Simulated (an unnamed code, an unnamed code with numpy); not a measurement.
# Strain and the band edges of HfO2, part 2 of 2

Wanted: volume and shear deformation potentials of HfO2, with elastic constants from the same runs. The cell was relaxed beforehand at this level; its volume lies 0.9 % under that of the starting entry.

unnamed code; DFT PBEsol, scalar-relativistic, plane waves, PAW; PAW set soft_1.

So far, gap on the ground-state mesh (eV): step 2 (tighter thresholds) 3.97; step 3 (curvature at the band edges) 3.97.

### Step 7. Strained cell: along x, -0.5 %

The same strain reversed: the difference of the two runs gives the linear term.

The cell differs from the one that the last finished run ended in (a 5.122 → 5.071 Å; other edges change by under 0.2 %).

The input, input.yaml:

```yaml
crystal:
  lattice:
    - [5.0710505705, 0.0, -0.0127856155]
    - [0.0, 5.1774057669, 0.0]
    - [-0.863746002, 0.0, 5.199177106]
  atoms:
    - { symbol: Hf, position: [0.2771598079, 0.0429635228, 0.2081706706] }
    - { symbol: Hf, position: [0.7228401921, 0.5429635228, 0.2918293294] }
    - { symbol: Hf, position: [0.7228401921, 0.9570364772, 0.7918293294] }
    - { symbol: Hf, position: [0.2771598079, 0.4570364772, 0.7081706706] }
    - { symbol: O, position: [0.4471537845, 0.7581568608, 0.4800203269] }
    - { symbol: O, position: [0.5528462155, 0.2581568608, 0.0199796731] }
    - { symbol: O, position: [0.5528462155, 0.2418431392, 0.5199796731] }
    - { symbol: O, position: [0.4471537845, 0.7418431392, 0.9800203269] }
    - { symbol: O, position: [0.0711907671, 0.3372650653, 0.3409367217] }
    - { symbol: O, position: [0.9288092329, 0.8372650653, 0.1590632783] }
    - { symbol: O, position: [0.9288092329, 0.6627349347, 0.6590632783] }
    - { symbol: O, position: [0.0711907671, 0.1627349347, 0.8409367217] }
kpoints:
  mp_grid: { grid: [4, 4, 4] }
hamiltonian:
  xc: pbesol
  pseudopotentials: { kind: paw, paw: { folder: soft_1 }, xc_functional: pbe }
scf:
  occupations: { method: gaussian, width: 0.01 }
  n_extra_bands: 11
output:
  forces: true
  stress: true
  eigenvalues: true
  eigenstates: { kpoints: [[0.5, 0.0, 0.0], [0.0, 0.0, 0.0], [0.0, 0.0, 0.0]] }
  write_potential: true
  volumetric_format: npy
basis:
  ecutwfc: 600.0
relax:
  adjacent_minimum: "off"
  f_tol: 0.002
  max_steps: 30
```

The run is started by

```bash
$ dft run input.yaml --threads 4 --pin off --max-ram 16384MiB --backend cpu --events-out ev --progress --plain --runs-dir out
```

Numbers of over 12 decimals in the logs are rounded to 6 here.

Output:

```text
[...]
Crystal: 12 atoms, lattice volume = 136.447 Å³
Basis set: ecut = 600 eV, 4571 PW (Γ), exchange–correlation on 90×90×90 points (8 copies of the dense FFT grid, shifted against one another)
Bands: 87, of which v1, the nominal top of the filled ones, is band 76 counted from 1 (75 counted from 0)
Symmetry: 4 space group operations
[...]
- { symbol: O, position: [0.446019, 0.758552, 0.480367] }
    - { symbol: O, position: [0.553981, 0.258552, 0.019633] }
    - { symbol: O, position: [0.553981, 0.241448, 0.519633] }
    - { symbol: O, position: [0.446019, 0.741448, 0.980367] }
    - { symbol: O, position: [0.072300, 0.339107, 0.339550] }
    - { symbol: O, position: [0.927700, 0.839107, 0.160450] }
    - { symbol: O, position: [0.927700, 0.660893, 0.660450] }
    - { symbol: O, position: [0.072300, 0.160893, 0.839550] }
[key lines of the parts left out:]
SCF converged after 7 iterations
Free energy (F): -66904.298796 eV
Fermi energy:    15.053814 eV
P = ⅓ Tr σ = 0.9888 GPa (9.888 kbar)
```

It took 73 s on 4 threads of Arm Neoverse V1, shared host; peak memory 1 GiB; 4.8 min of CPU time.

The steps of the relaxation:

| step | energy less that of the first step (eV) | largest force component (eV/Å) |
| --- | --- | --- |
| 1 | 0.0000 | 0.0717 |
| 2 | -0.0006 | 0.0441 |
| 3 | -0.0009 | 0.0139 |
| 4 | -0.0011 | 0.0129 |
| 5 | -0.0012 | 0.0012 |

Forces are held to the 4 operations that the run works with; a distortion that breaks them can't arise in this run.

The atoms that moved most (Å):

| atom | dx | dy | dz | length |
| --- | --- | --- | --- | --- |
| O10 | -0.007 | 0.010 | 0.007 | 0.014 |
| O11 | -0.007 | -0.010 | 0.007 | 0.014 |
| O9 | 0.007 | 0.010 | -0.007 | 0.014 |
| O12 | 0.007 | -0.010 | -0.007 | 0.014 |
| O7 | 0.006 | -0.002 | -0.002 | 0.007 |
| O6 | 0.006 | 0.002 | -0.002 | 0.007 |
| O5 | -0.006 | 0.002 | 0.002 | 0.007 |
| O8 | -0.006 | -0.002 | 0.002 | 0.007 |

Final coordinates:

```xyz
12
Lattice="5.0711 0.0000 -0.0128 0.0000 5.1774 0.0000 -0.8637 0.0000 5.1992" Properties=species:S:1:pos:R:3 pbc="T T T"
Hf    1.2279    0.2230    1.0794
Hf    3.4113    2.8117    1.5074
Hf    2.9794    4.9544    4.1070
Hf    0.7960    2.3657    3.6790
O     1.8469    3.9273    2.4918
O     2.7923    1.3386    0.0950
O     2.3604    1.2501    2.6946
O     1.4150    3.8388    5.0914
O     0.0734    1.7557    1.7645
O     4.5658    4.3444    0.8223
O     4.1340    3.4217    3.4219
O    -0.3585    0.8330    4.3640
```

From the run's Fermi level; bands 1 to 76 are filled. Levels at the listed points:

| k1 | k2 | k3 | band 74 (eV) | band 75 (eV) | band 76 (eV) | band 77 (eV) | band 78 (eV) | band 79 (eV) |
| --- | --- | --- | --- | --- | --- | --- | --- | --- |
| 0.5 | 0 | 0 | -2.609 | -2.388 | -2.09 | 1.987 | 3.112 | 3.258 |
| 0 | 0 | 0 | -2.466 | -2.135 | -1.987 | 2.459 | 3.171 | 3.247 |
| 0 | 0 | 0 | -2.466 | -2.135 | -1.987 | 2.459 | 3.171 | 3.247 |

### Step 8. Strained cell: along y, +0.5 %

A stretch along y gives the potentials and stresses for that axis.

The cell differs from the one that the last finished run ended in (a 5.071 → 5.097 Å, b 5.177 → 5.203 Å).

input.yaml: that of step 7 with these lines changed.

```diff
@@ -2,5 +2,5 @@
   lattice:
-    - [5.0710505705, 0.0, -0.0127856155]
-    - [0.0, 5.1774057669, 0.0]
-    - [-0.863746002, 0.0, 5.199177106]
+    - [5.0965332367, 0.0, -0.0127856155]
+    - [0.0, 5.2032927958, 0.0]
+    - [-0.8680864341, 0.0, 5.199177106]
   atoms:
```

Output:

```text
[...]
Crystal: 12 atoms, lattice volume = 137.818 Å³
Basis set: ecut = 600 eV, 4595 PW (Γ), exchange–correlation on 90×90×90 points (8 copies of the dense FFT grid, shifted against one another)
Bands: 87, of which v1, the nominal top of the filled ones, is band 76 counted from 1 (75 counted from 0)
Symmetry: 4 space group operations
[...]
- { symbol: O, position: [0.447441, 0.758362, 0.479790] }
    - { symbol: O, position: [0.552559, 0.258362, 0.020210] }
    - { symbol: O, position: [0.552559, 0.241638, 0.520210] }
    - { symbol: O, position: [0.447441, 0.741638, 0.979790] }
    - { symbol: O, position: [0.071253, 0.337677, 0.340624] }
    - { symbol: O, position: [0.928747, 0.837677, 0.159376] }
    - { symbol: O, position: [0.928747, 0.662323, 0.659376] }
    - { symbol: O, position: [0.071253, 0.162323, 0.840624] }
[key lines of the parts left out:]
SCF converged after 5 iterations
Free energy (F): -66904.297807 eV
Fermi energy:    14.881585 eV
P = ⅓ Tr σ = -1.2367 GPa (-12.367 kbar)
```

It took 58 s on 4 threads; peak memory 1 GiB; 3.8 min of CPU time.

From the run's Fermi level; bands 1 to 76 are filled. Levels at the listed points:

| k1 | k2 | k3 | band 74 (eV) | band 75 (eV) | band 76 (eV) | band 77 (eV) | band 78 (eV) | band 79 (eV) |
| --- | --- | --- | --- | --- | --- | --- | --- | --- |
| 0.5 | 0 | 0 | -2.583 | -2.407 | -2.086 | 1.982 | 3.073 | 3.216 |
| 0 | 0 | 0 | -2.501 | -2.146 | -1.982 | 2.443 | 3.093 | 3.197 |
| 0 | 0 | 0 | -2.501 | -2.146 | -1.982 | 2.443 | 3.093 | 3.197 |

### Step 9. Strained cell: along y, -0.5 %

The opposite sign, so that central differences cancel the even orders.

The cell differs from the one that the last finished run ended in (b 5.203 → 5.152 Å).

input.yaml: that of step 8 with these lines changed.

```diff
@@ -3,3 +3,3 @@
     - [5.0965332367, 0.0, -0.0127856155]
-    - [0.0, 5.2032927958, 0.0]
+    - [0.0, 5.1515187381, 0.0]
     - [-0.8680864341, 0.0, 5.199177106]
```

Output:

```text
[...]
Crystal: 12 atoms, lattice volume = 136.447 Å³
Basis set: ecut = 600 eV, 4559 PW (Γ), exchange–correlation on 90×90×90 points (8 copies of the dense FFT grid, shifted against one another)
Bands: 87, of which v1, the nominal top of the filled ones, is band 76 counted from 1 (75 counted from 0)
Symmetry: 4 space group operations
[...]
- { symbol: O, position: [0.446893, 0.757987, 0.480233] }
    - { symbol: O, position: [0.553107, 0.257987, 0.019767] }
    - { symbol: O, position: [0.553107, 0.242013, 0.519767] }
    - { symbol: O, position: [0.446893, 0.742013, 0.980233] }
    - { symbol: O, position: [0.071087, 0.336832, 0.341266] }
    - { symbol: O, position: [0.928913, 0.836832, 0.158734] }
    - { symbol: O, position: [0.928913, 0.663168, 0.658734] }
    - { symbol: O, position: [0.071087, 0.163168, 0.841266] }
[key lines of the parts left out:]
SCF converged after 5 iterations
Free energy (F): -66904.297727 eV
Fermi energy:    15.078393 eV
P = ⅓ Tr σ = 1.2791 GPa (12.791 kbar)
```

Run time: 58 s. Hardware: 4 threads; peak memory 1 GiB.

From the run's Fermi level; bands 1 to 76 are filled. Levels at the listed points:

| k1 | k2 | k3 | band 74 (eV) | band 75 (eV) | band 76 (eV) | band 77 (eV) | band 78 (eV) | band 79 (eV) |
| --- | --- | --- | --- | --- | --- | --- | --- | --- |
| 0.5 | 0 | 0 | -2.611 | -2.404 | -2.078 | 1.985 | 3.11 | 3.207 |
| 0 | 0 | 0 | -2.471 | -2.188 | -1.985 | 2.478 | 3.114 | 3.187 |
| 0 | 0 | 0 | -2.471 | -2.188 | -1.985 | 2.478 | 3.114 | 3.187 |

### Step 10. Strained cell: along z, +0.5 %

A stretch along z gives the potentials and stresses for that axis.

The cell differs from the one that the last finished run ended in (b 5.152 → 5.177 Å, c 5.271 → 5.297 Å).

input.yaml: that of step 9 with these lines changed.

```diff
@@ -2,5 +2,5 @@
   lattice:
-    - [5.0965332367, 0.0, -0.0127856155]
-    - [0.0, 5.1515187381, 0.0]
-    - [-0.8680864341, 0.0, 5.199177106]
+    - [5.0965332367, 0.0, -0.0128495436]
+    - [0.0, 5.1774057669, 0.0]
+    - [-0.8680864341, 0.0, 5.2251729916]
   atoms:
```

Output:

```text
[...]
Crystal: 12 atoms, lattice volume = 137.818 Å³
Basis set: ecut = 600 eV, 4603 PW (Γ), exchange–correlation on 90×90×90 points (8 copies of the dense FFT grid, shifted against one another)
Bands: 87, of which v1, the nominal top of the filled ones, is band 76 counted from 1 (75 counted from 0)
Symmetry: 4 space group operations
[...]
- { symbol: O, position: [0.447426, 0.757951, 0.478989] }
    - { symbol: O, position: [0.552574, 0.257951, 0.021011] }
    - { symbol: O, position: [0.552574, 0.242049, 0.521011] }
    - { symbol: O, position: [0.447426, 0.742049, 0.978989] }
    - { symbol: O, position: [0.069782, 0.334073, 0.344063] }
    - { symbol: O, position: [0.930218, 0.834073, 0.155937] }
    - { symbol: O, position: [0.930218, 0.665927, 0.655937] }
    - { symbol: O, position: [0.069782, 0.165927, 0.844063] }
[key lines of the parts left out:]
SCF converged after 6 iterations
Free energy (F): -66904.299335 eV
Fermi energy:    14.889409 eV
P = ⅓ Tr σ = -0.8888 GPa (-8.888 kbar)
```

Wall time 84 s (4 threads); peak memory 1 GiB.

From the run's Fermi level; bands 1 to 76 are filled. Levels at the listed points:

| k1 | k2 | k3 | band 74 (eV) | band 75 (eV) | band 76 (eV) | band 77 (eV) | band 78 (eV) | band 79 (eV) |
| --- | --- | --- | --- | --- | --- | --- | --- | --- |
| 0.5 | 0 | 0 | -2.584 | -2.417 | -2.079 | 1.984 | 3.067 | 3.161 |
| 0 | 0 | 0 | -2.503 | -2.16 | -1.984 | 2.475 | 3.09 | 3.177 |
| 0 | 0 | 0 | -2.503 | -2.16 | -1.984 | 2.475 | 3.09 | 3.177 |

### Step 11. Strained cell: along z, -0.5 %

The opposite sign, so that central differences cancel the even orders.

The cell differs from the one that the last finished run ended in (c 5.297 → 5.246 Å).

input.yaml: that of step 10 with these lines changed.

```diff
@@ -2,5 +2,5 @@
   lattice:
-    - [5.0965332367, 0.0, -0.0128495436]
+    - [5.0965332367, 0.0, -0.0127216875]
     - [0.0, 5.1774057669, 0.0]
-    - [-0.8680864341, 0.0, 5.2251729916]
+    - [-0.8680864341, 0.0, 5.1731812205]
   atoms:
```

Output:

```text
[...]
Crystal: 12 atoms, lattice volume = 136.447 Å³
Basis set: ecut = 600 eV, 4567 PW (Γ), exchange–correlation on 90×90×90 points (8 copies of the dense FFT grid, shifted against one another)
Bands: 87, of which v1, the nominal top of the filled ones, is band 76 counted from 1 (75 counted from 0)
Symmetry: 4 space group operations
[...]
- { symbol: O, position: [0.446920, 0.758382, 0.481023] }
    - { symbol: O, position: [0.553080, 0.258382, 0.018977] }
    - { symbol: O, position: [0.553080, 0.241618, 0.518977] }
    - { symbol: O, position: [0.446920, 0.741618, 0.981023] }
    - { symbol: O, position: [0.072645, 0.340618, 0.337635] }
    - { symbol: O, position: [0.927355, 0.840618, 0.162365] }
    - { symbol: O, position: [0.927355, 0.659382, 0.662365] }
    - { symbol: O, position: [0.072645, 0.159382, 0.837635] }
[key lines of the parts left out:]
SCF converged after 5 iterations
Free energy (F): -66904.299438 eV
Fermi energy:    15.070091 eV
P = ⅓ Tr σ = 0.8636 GPa (8.636 kbar)
```

Elapsed: 88 s, on 4 threads; peak memory 1 GiB.

From the run's Fermi level; bands 1 to 76 are filled. Levels at the listed points:

| k1 | k2 | k3 | band 74 (eV) | band 75 (eV) | band 76 (eV) | band 77 (eV) | band 78 (eV) | band 79 (eV) |
| --- | --- | --- | --- | --- | --- | --- | --- | --- |
| 0.5 | 0 | 0 | -2.61 | -2.393 | -2.088 | 1.987 | 3.118 | 3.265 |
| 0 | 0 | 0 | -2.468 | -2.173 | -1.987 | 2.451 | 3.119 | 3.208 |
| 0 | 0 | 0 | -2.468 | -2.173 | -1.987 | 2.451 | 3.119 | 3.208 |

### Step 12. Deformation potentials

Levels of different cells share no zero. Differences between bands need none; single edges are taken against the potential at the nuclei and a deep semicore band.

This step: DFT PBEsol, scalar-relativistic, plane waves, PAW; PAW set soft_1 (unnamed code with numpy post-processing).

This step gave:

* modulus for uniform scaling (Voigt): 207.8 GPa
* conduction volume potential: 3.986 eV, from the deepest semicore band
* valence volume potential: 4.842 eV, from the deepest semicore band
* longitudinal constants: 326.8, 421.7, 270.3 GPa, along x, y and z of the run's Cartesian frame, ions relaxed
* effective acoustic potentials: 4.36, 5.24 eV, electrons and holes, as the scattering model takes them: the volume part, with a shear part where a uniaxial potential or b and d were obtained; below cubic symmetry the r.m.s. over the strain directions that were run, each counted once
* volume deformation potential of the gap: -0.856 eV, dE_gap/dlnV

Central differences at +-0.005; hydro per unit volume strain; mean over a degenerate set; potential at the nuclei: smooth potential under a Gaussian of 0.2 Å, mean over atoms; neither reference gives absolute potentials. Deformation, by row:

| strain | band | point | kx (Å⁻¹) | ky (Å⁻¹) | kz (Å⁻¹) | dE/d(strain), from the electrostatic potential at the nuclei (eV) | the same from the deepest semicore band (eV) | lowest branch less the mean (eV) | highest branch less the mean (eV) |
| --- | --- | --- | --- | --- | --- | --- | --- | --- | --- |
| hydro | conduction | Y | -0.617 | 0 | -0.103 | 1.741 | 3.986 | - | - |
| hydro | conduction | Γ | 0 | 0 | 0 | 1.879 | 4.124 | - | - |
| hydro | valence | Γ | 0 | 0 | 0 | 2.596 | 4.842 | - | - |
| xx | conduction | Y | -0.617 | 0 | -0.103 | 3.941 | 6.341 | - | - |
| xx | conduction | Γ | 0 | 0 | 0 | 4.656 | 7.056 | - | - |
| xx | valence | Γ | 0 | 0 | 0 | 5.242 | 7.642 | - | - |
| yy | conduction | Y | -0.617 | 0 | -0.103 | 0.311 | 2.934 | - | - |
| yy | conduction | Γ | 0 | 0 | 0 | -2.954 | -0.332 | - | - |
| yy | valence | Γ | 0 | 0 | 0 | 0.774 | 3.397 | - | - |
| zz | conduction | Y | -0.617 | 0 | -0.103 | 1.127 | 2.862 | - | - |
| zz | conduction | Γ | 0 | 0 | 0 | 3.911 | 5.646 | - | - |
| zz | valence | Γ | 0 | 0 | 0 | 1.803 | 3.538 | - | - |

One per cent more volume, by uniform scaling, moves the gap of 3.97 eV by -9 meV.

### Step 13. Summary of results

```
modulus for uniform scaling (Voigt)     : 207.8 GPa
conduction volume potential             : 3.986 eV, from the deepest semicore band
valence volume potential                : 4.842 eV, from the deepest semicore band
longitudinal constants                  : 326.8, 421.7, 270.3 GPa, along x, y and z of the run's Cartesian frame, ions relaxed
effective acoustic potentials           : 4.36, 5.24 eV, electrons and holes, as the scattering model takes them: the volume part, with a shear part where a uniaxial potential or b and d were obtained; below cubic symmetry the r.m.s. over the strain directions that were run, each counted once
volume deformation potential of the gap : -0.856 eV, dE_gap/dlnV
```

**Reading.** The gap changes by -0.86 eV per unit of uniform volume strain; no pressure coefficient is given, since the simple scheme used here fails for monoclinic and triclinic cells, for very soft cells and where levels near the edge can cross. Uniform shrinking of the cell opens the gap. Differences between bands need no reference. Shifts of a single edge depend on the reference, and neither one used here is absolute. Spin–orbit coupling is left out, which can shift and split bands of the heavier elements. The PAW files were made for PBE, whichever functional acts on the valence electrons.

[Launcher and loader lines and one remark on files are left out of these logs.]

[Logs are printed without paths, hosts, clocks, repeated set-up lines and the standing remarks that a program may print on its own settings, such as how far it seeks lower states.]

[Hosts, paths, dates, database ids (printed as entryN), source tags and the programs' standing remarks are cut or masked in the printed files.]
